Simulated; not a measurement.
## Tuning the hybrid under G0W0: GaCuSe2 (I-42d)

Wanted: the sensitivity of G0W0 for GaCuSe2 (I-42d) to the exact-exchange fraction.

Calculated with an electronic-structure code; G0W0 on a series of starts, plane waves, PAW.

**What was measured.**

- Gap 1.7 eV: thermal gap from Hall coefficient in intrinsic region, perpendicular to c; temperature-dependent Hall effect; bulk crystal (n-type Bridgman-grown single crystal) (“Growth and anisotropy of transport properties of CuGaSe2 single crystals”, 2018, pmc:6251020).

- Gap 1.72 eV: thermal gap from intrinsic conductivity perpendicular to c, 380-530 K; temperature-dependent electrical conductivity; bulk crystal (n-type Bridgman-grown single crystal) (“Growth and anisotropy of transport properties of CuGaSe2 single crystals”, 2018, pmc:6251020).

Most raw output is cut from this account.

In doubt: one-shot GW on d or f shells is unsure, so the values of those runs are not to be relied on; masses and optical values from hybrid runs of this build are listed as unsure, which bears on the screening that GW takes from such a start.

## (1) Starting point

The structure is tetragonal, space group I-42d (No. 122). The conventional cell has a = 5.619 Å, b = 5.619 Å, c = 11.026 Å, α = 90.00°, β = 90.00°, γ = 90.00°. Ga has 4 Se at 2.42 Å nearest. Cu has 4 Se at 2.42 Å nearest. Nearest to Se lie 2 Ga at 2.42 Å and 2 Cu at 2.42 Å. Farther neighbours and most contacts between anions are not listed.

The cell and positions come from the Crystallography Open Database and are kept as given unless a step says otherwise.

## (2) Start PBE

Now the one-shot GW correction: screening in the RPA, then the self-energy of the levels asked for. This step takes PAW set soft_1 files.

This step: G0W0 on PBE, plane waves, PAW; PAW set soft_1.

Contents of input.yaml:

```yaml
crystal:
  lattice:
    - [-2.80955, 2.80955, 5.513]
    - [2.80955, -2.80955, 5.513]
    - [2.80955, 2.80955, -5.513]
  atoms:
    - { symbol: Ga, position: [0.5, 0.5, 0.0] }
    - { symbol: Ga, position: [0.25, 0.75, 0.5] }
    - { symbol: Cu, position: [0.0, 0.0, 0.0] }
    - { symbol: Cu, position: [0.75, 0.25, 0.5] }
    - { symbol: Se, position: [0.375, 0.37562, 0.50062] }
    - { symbol: Se, position: [0.62438, 0.125, 0.99938] }
    - { symbol: Se, position: [0.875, 0.87438, 0.49938] }
    - { symbol: Se, position: [0.12562, 0.625, 0.00062] }
kpoints:
  mp_grid: { grid: [4, 4, 4] }
hamiltonian:
  xc: pbe
  pseudopotentials: { kind: paw, paw: { folder: soft_1 } }
scf:
  occupations: { method: fixed }
gw:
  n_empty_bands: 726
  ecut_chi: 150.0
  qp_bands: [v2, c2]
  qp_kpoints: band_edges
  screening: { model: contour_deformation }
```

Started as:

```
$ dft run input.yaml --threads 2 --pin off --max-ram 92160MiB --backend cuda --events-out ev --progress --plain --runs-dir out --devices 1 --max-vram 13GiB
```

Elapsed: 1.8 min, on 1 × NVIDIA H100 80GB HBM3 (shared by 6 runs) with 2 threads of AMD EPYC 7R13 (Zen 3), shared host; peak memory 3.3 GiB.

Numbers from this step:

| Quantity | Value |
| --- | --- |
| bands summed | 790 |
| RPA ε∞ on this mesh (eigenvalues) | 45.69, 45.69, 136.1 |
| plane waves in the screening matrix | 727 |
| q-points in the mesh | 64 |
| G0W0 gap on the mesh | 0.6940 eV |
| k of the valence top | 0, 0, 0 |
| k of the conduction bottom | 0, 0, 0 |
| starting gap on the mesh | 0.2316 eV |
| Z at the valence top | 0.6656 |
| Z at the conduction bottom | 0.7270 |
| least direct G0W0 gap on the computed points | 0.6940 eV |

The gap on the mesh goes from 0.23 eV to 0.69 eV, a correction of +0.46 eV. Between the two edge states, bare exchange in place of the xc potential would open the gap by 8.64 eV, and correlation takes back 8.18 eV.

## (3) Start PBE with 5 % exact exchange

The share of exact exchange in the start is moved, to follow start and result together. These starts are built on PBE, whatever the semilocal base run was.

This step: G0W0 on PBE with a share 0.05 of exact exchange, plane waves, PAW; PAW set soft_1.

Edit input.yaml of step 2 so:

```diff
@@ -17,3 +17,3 @@
 hamiltonian:
-  xc: pbe
+  xc: { exchange: pbe, correlation: pbe, exx: { coeff: 0.05 } }
   pseudopotentials: { kind: paw, paw: { folder: soft_1 } }
```

The job ended after 3.3 min (1 × NVIDIA H100 80GB HBM3 (shared by 6 runs) with 2 threads; peak memory 3.8 GiB; 4.5 min of CPU time).

Numbers from this step:

| Item | Value |
| --- | --- |
| bands summed | 790 |
| RPA ε∞ on this mesh (eigenvalues) | 15.01, 15.01, 20.12 |
| plane waves in the screening matrix | 727 |
| q-points in the mesh | 64 |
| G0W0 gap on the mesh | 0.9153 eV |
| k of the valence top | 0, 0, 0 |
| k of the conduction bottom | 0, 0, 0 |
| starting gap on the mesh | 0.5729 eV |
| Z at the valence top | 0.7002 |
| Z at the conduction bottom | 0.7593 |
| least direct G0W0 gap on the computed points | 0.9153 eV |

Against the run with 4×4×4 mesh, 726 empty bands, screening to 150 eV, PAW set soft_1 files on PBE, the gap moves by +0.22 eV, while the start moved by +0.34 eV.

## (4) Start PBE with 40 % exact exchange

This step: G0W0 on PBE with a share 0.4 of exact exchange, plane waves, PAW; PAW set soft_1.

Edit input.yaml of step 3 so:

```diff
@@ -17,3 +17,3 @@
 hamiltonian:
-  xc: { exchange: pbe, correlation: pbe, exx: { coeff: 0.05 } }
+  xc: { exchange: pbe, correlation: pbe, exx: { coeff: 0.4 } }
   pseudopotentials: { kind: paw, paw: { folder: soft_1 } }
```

Run time: 3.9 min. Hardware: 1 × NVIDIA H100 80GB HBM3 (shared by 6 runs) with 2 threads; peak memory 3.8 GiB.

This step gave:

| Property | Result |
| --- | --- |
| bands summed | 790 |
| RPA ε∞ on this mesh (eigenvalues) | 4.743, 4.743, 4.748 |
| plane waves in the screening matrix | 727 |
| G0W0 gap on the mesh | 2.038 eV |
| k of the valence top | 0, 0, 0 |
| k of the conduction bottom | 0, 0, 0 |
| starting gap on the mesh | 3.234 eV |
| least direct G0W0 gap on the computed points | 2.038 eV |

Against the run with 4×4×4 mesh, 726 empty bands, screening to 150 eV, PAW set soft_1 files on PBE with 5 % exact exchange, the gap moves by +1.12 eV, while the start moved by +2.66 eV.

## (5) Start PBE with 50 % exact exchange

This step: G0W0 on PBE with a share 0.5 of exact exchange, plane waves, PAW; PAW set soft_1.

Edit input.yaml of step 4 so:

```diff
@@ -17,3 +17,3 @@
 hamiltonian:
-  xc: { exchange: pbe, correlation: pbe, exx: { coeff: 0.4 } }
+  xc: { exchange: pbe, correlation: pbe, exx: { coeff: 0.5 } }
   pseudopotentials: { kind: paw, paw: { folder: soft_1 } }
```

The job ended after 4.7 min (1 × NVIDIA H100 80GB HBM3 (shared by 6 runs) with 2 threads; peak memory 3.7 GiB).

Numbers from this step:

```yaml
bands_summed: 790
rpa_eps_infinity_on_this_mesh_eigenvalues: 4.231, 4.231, 4.232
plane_waves_in_the_screening_matrix: 727
g0w0_gap_on_the_mesh: 2.332 eV
k_of_the_valence_top: 0, 0, 0
k_of_the_conduction_bottom: 0, 0, 0
starting_gap_on_the_mesh: 4.045 eV
least_direct_g0w0_gap_on_the_computed_points: 2.332 eV
```

Against the run with 4×4×4 mesh, 726 empty bands, screening to 150 eV, PAW set soft_1 files on PBE with 40 % exact exchange, the gap moves by +0.29 eV, while the start moved by +0.81 eV.

## (6) Start PBE with 60 % exact exchange

This step: G0W0 on PBE with a share 0.6 of exact exchange, plane waves, PAW; PAW set soft_1.

Edit input.yaml of step 5 so:

```diff
@@ -17,3 +17,3 @@
 hamiltonian:
-  xc: { exchange: pbe, correlation: pbe, exx: { coeff: 0.5 } }
+  xc: { exchange: pbe, correlation: pbe, exx: { coeff: 0.6 } }
   pseudopotentials: { kind: paw, paw: { folder: soft_1 } }
```

Elapsed: 5.3 min, on 1 × NVIDIA H100 80GB HBM3 (shared by 6 runs) with 2 threads; peak memory 3.7 GiB; 6.5 min of CPU time.

This step gave:

- bands summed: 790
- RPA ε∞ on this mesh (eigenvalues): 3.846, 3.846, 3.847
- plane waves in the screening matrix: 727
- G0W0 gap on the mesh: 2.622 eV
- k of the valence top: 0, 0, 0
- k of the conduction bottom: 0, 0, 0
- starting gap on the mesh: 4.869 eV
- least direct G0W0 gap on the computed points: 2.622 eV

Against the run with 4×4×4 mesh, 726 empty bands, screening to 150 eV, PAW set soft_1 files on PBE with 50 % exact exchange, the gap moves by +0.29 eV, while the start moved by +0.82 eV.

## (7) Start PBE with 90 % exact exchange

This step: G0W0 on PBE with a share 0.9 of exact exchange, plane waves, PAW; PAW set soft_1.

Edit input.yaml of step 6 so:

```diff
@@ -17,3 +17,3 @@
 hamiltonian:
-  xc: { exchange: pbe, correlation: pbe, exx: { coeff: 0.6 } }
+  xc: { exchange: pbe, correlation: pbe, exx: { coeff: 0.9 } }
   pseudopotentials: { kind: paw, paw: { folder: soft_1 } }
```

Wall time 4.8 min (1 × NVIDIA H100 80GB HBM3 (shared by 6 runs) with 2 threads); peak memory 3.7 GiB; 6 min of CPU time.

Numbers from this step:

- bands summed: 790
- RPA ε∞ on this mesh (eigenvalues): 3.095, 3.095, 3.097
- plane waves in the screening matrix: 727
- G0W0 gap on the mesh: 3.455 eV
- k of the valence top: 0, 0, 0
- k of the conduction bottom: 0, 0, 0
- starting gap on the mesh: 7.390 eV
- least direct G0W0 gap on the computed points: 3.455 eV

Against the run with 4×4×4 mesh, 726 empty bands, screening to 150 eV, PAW set soft_1 files on PBE with 60 % exact exchange, the gap moves by +0.83 eV, while the start moved by +2.52 eV.

## (8) Start Hartree-Fock

This step: G0W0 on Hartree-Fock, plane waves, PAW; PAW set soft_1.

Edit input.yaml of step 7 so:

```diff
@@ -17,3 +17,3 @@
 hamiltonian:
-  xc: { exchange: pbe, correlation: pbe, exx: { coeff: 0.9 } }
+  xc: hf
   pseudopotentials: { kind: paw, paw: { folder: soft_1 } }
```

The job ended after 4.5 min (1 × NVIDIA H100 80GB HBM3 (shared by 6 runs) with 2 threads; peak memory 3.7 GiB; 5.3 min of CPU time).

This step gave:

```yaml
bands_summed: 790
rpa_eps_infinity_on_this_mesh_eigenvalues: 2.895, 2.895, 2.896
plane_waves_in_the_screening_matrix: 727
g0w0_gap_on_the_mesh: 3.717 eV
k_of_the_valence_top: 0, 0, 0
k_of_the_conduction_bottom: 0, 0, 0
starting_gap_on_the_mesh: 8.307 eV
least_direct_g0w0_gap_on_the_computed_points: 3.717 eV
```

Against the run with 4×4×4 mesh, 726 empty bands, screening to 150 eV, PAW set soft_1 files on PBE with 90 % exact exchange, the gap moves by +0.26 eV, while the start moved by +0.92 eV.

## (9) The series

All with 4×4×4 mesh, 726 empty bands, screening to 150 eV, PAW set soft_1 files. The hybrids mix exact exchange into PBE; the row at zero is PBE, and that at one is Hartree-Fock, without correlation. Times are wall times on 1 × NVIDIA H100 80GB HBM3 (shared by 6 runs) with 2 threads of AMD EPYC 7R13 (Zen 3), shared host, good to a factor of about two.

```
exact-exchange fraction  starting gap (eV)  G0W0 gap (eV)  shift (eV)  mean RPA ε∞     time
                      0               0.23           0.69       +0.46        75.82  1.8 min
                   0.05               0.57           0.92       +0.34        16.71  3.3 min
                    0.4               3.23           2.04       −1.20         4.74  3.9 min
                    0.5               4.04           2.33       −1.71         4.23  4.7 min
                    0.6               4.87           2.62       −2.25         3.85  5.3 min
                    0.9               7.39           3.46       −3.93         3.10  4.8 min
                      1               8.31           3.72       −4.59         2.90  4.5 min
```

The parts of the quasiparticle energy at the two band edges (eV; QP = start + Σx + Σc − Vxc):

```csv
run,edge,start,Σx,Σc,Vxc,Z,QP
PBE,valence top,8.54,-31.69,4.60,-26.75,0.67,8.20
PBE,conduction bottom,8.77,-11.19,-3.57,-14.89,0.73,8.90
Hartree-Fock,valence top,5.30,-22.69,1.58,-22.66,0.88,6.86
Hartree-Fock,conduction bottom,13.61,-8.89,-3.06,-8.92,0.89,10.58
```

For a hybrid start, Vxc holds its share of exact exchange.

## (10) Results

```
PBE                          : start 0.23 eV, G0W0 0.69 eV
PBE with 5 % exact exchange  : start 0.57 eV, G0W0 0.92 eV
PBE with 40 % exact exchange : start 3.23 eV, G0W0 2.04 eV
PBE with 50 % exact exchange : start 4.04 eV, G0W0 2.33 eV
PBE with 60 % exact exchange : start 4.87 eV, G0W0 2.62 eV
PBE with 90 % exact exchange : start 7.39 eV, G0W0 3.46 eV
Hartree-Fock                 : start 8.31 eV, G0W0 3.72 eV
known limits                 : not at the basis limit; mesh may overstate the screening; d shell near the gap, gap tends to lie low; no spin-orbit coupling; coarse k mesh
```

From 0 to 1 the starting gap changes by +8.08 eV and the G0W0 gap by +3.02 eV, while the mean ε∞ goes from 75.82 to 2.90. Against experiment, by G0W0@PBE: the gap of 0.69 eV lies −1.01 eV from the measured 1.7 eV (transport, 2018); the gap of 0.69 eV lies −1.03 eV from the measured 1.72 eV (transport, 2018). The fundamental gap at the top of the series is 3.72 eV. These are gaps on a coarse mesh. The calculation has static nuclei and no excitons; a measured gap holds zero-point and thermal motion, which mostly lowers it. Bands and cutoff are finite, so the gap is not at the basis limit. The miss can reach some tenths of an eV and take either sign; the mesh is an error of its own. The 4×4×4 mesh is coarse for this cell (its supercell is 27 Å along the shortest edge). The RPA ε∞ on it, from the PBE start, is 45.69 and 136.09; such meshes misread the long-range screening, most where the gap is narrow. The program warns that the mesh is coarse for exact exchange, which bears on the hybrid start's gap. For the PBE start: The RPA ε∞ on this mesh reaches over 25; with a narrow direct gap a coarse mesh can overstate it, and the correction is then too small. A d shell, filled or nearly so, lies near the gap. One-shot GW converges very slowly in bands there, not always from below, and on a semilocal start the gap tends to come out low; starts rich in exact exchange can overshoot instead. The many-body steps are scalar-relativistic: spin-orbit coupling is not in them.

[Paths, hosts, dates, memory and timing lines, banners, echoed tables and standing remarks are left out of the program output.]

[Logs are printed without paths, hosts, clocks, repeated set-up lines and the standing remarks that a program may print on its own settings, such as how far it seeks lower states.]

[Runs of the session that timed out or met a known fault of the program may be left out.]

[Cells called generated may have been cut or substituted from an entry of the Crystallography Open Database or the Materials Project.]

[Hosts, paths, dates, database ids (printed as entryN), source tags and the programs' standing remarks are cut or masked in the printed files.]
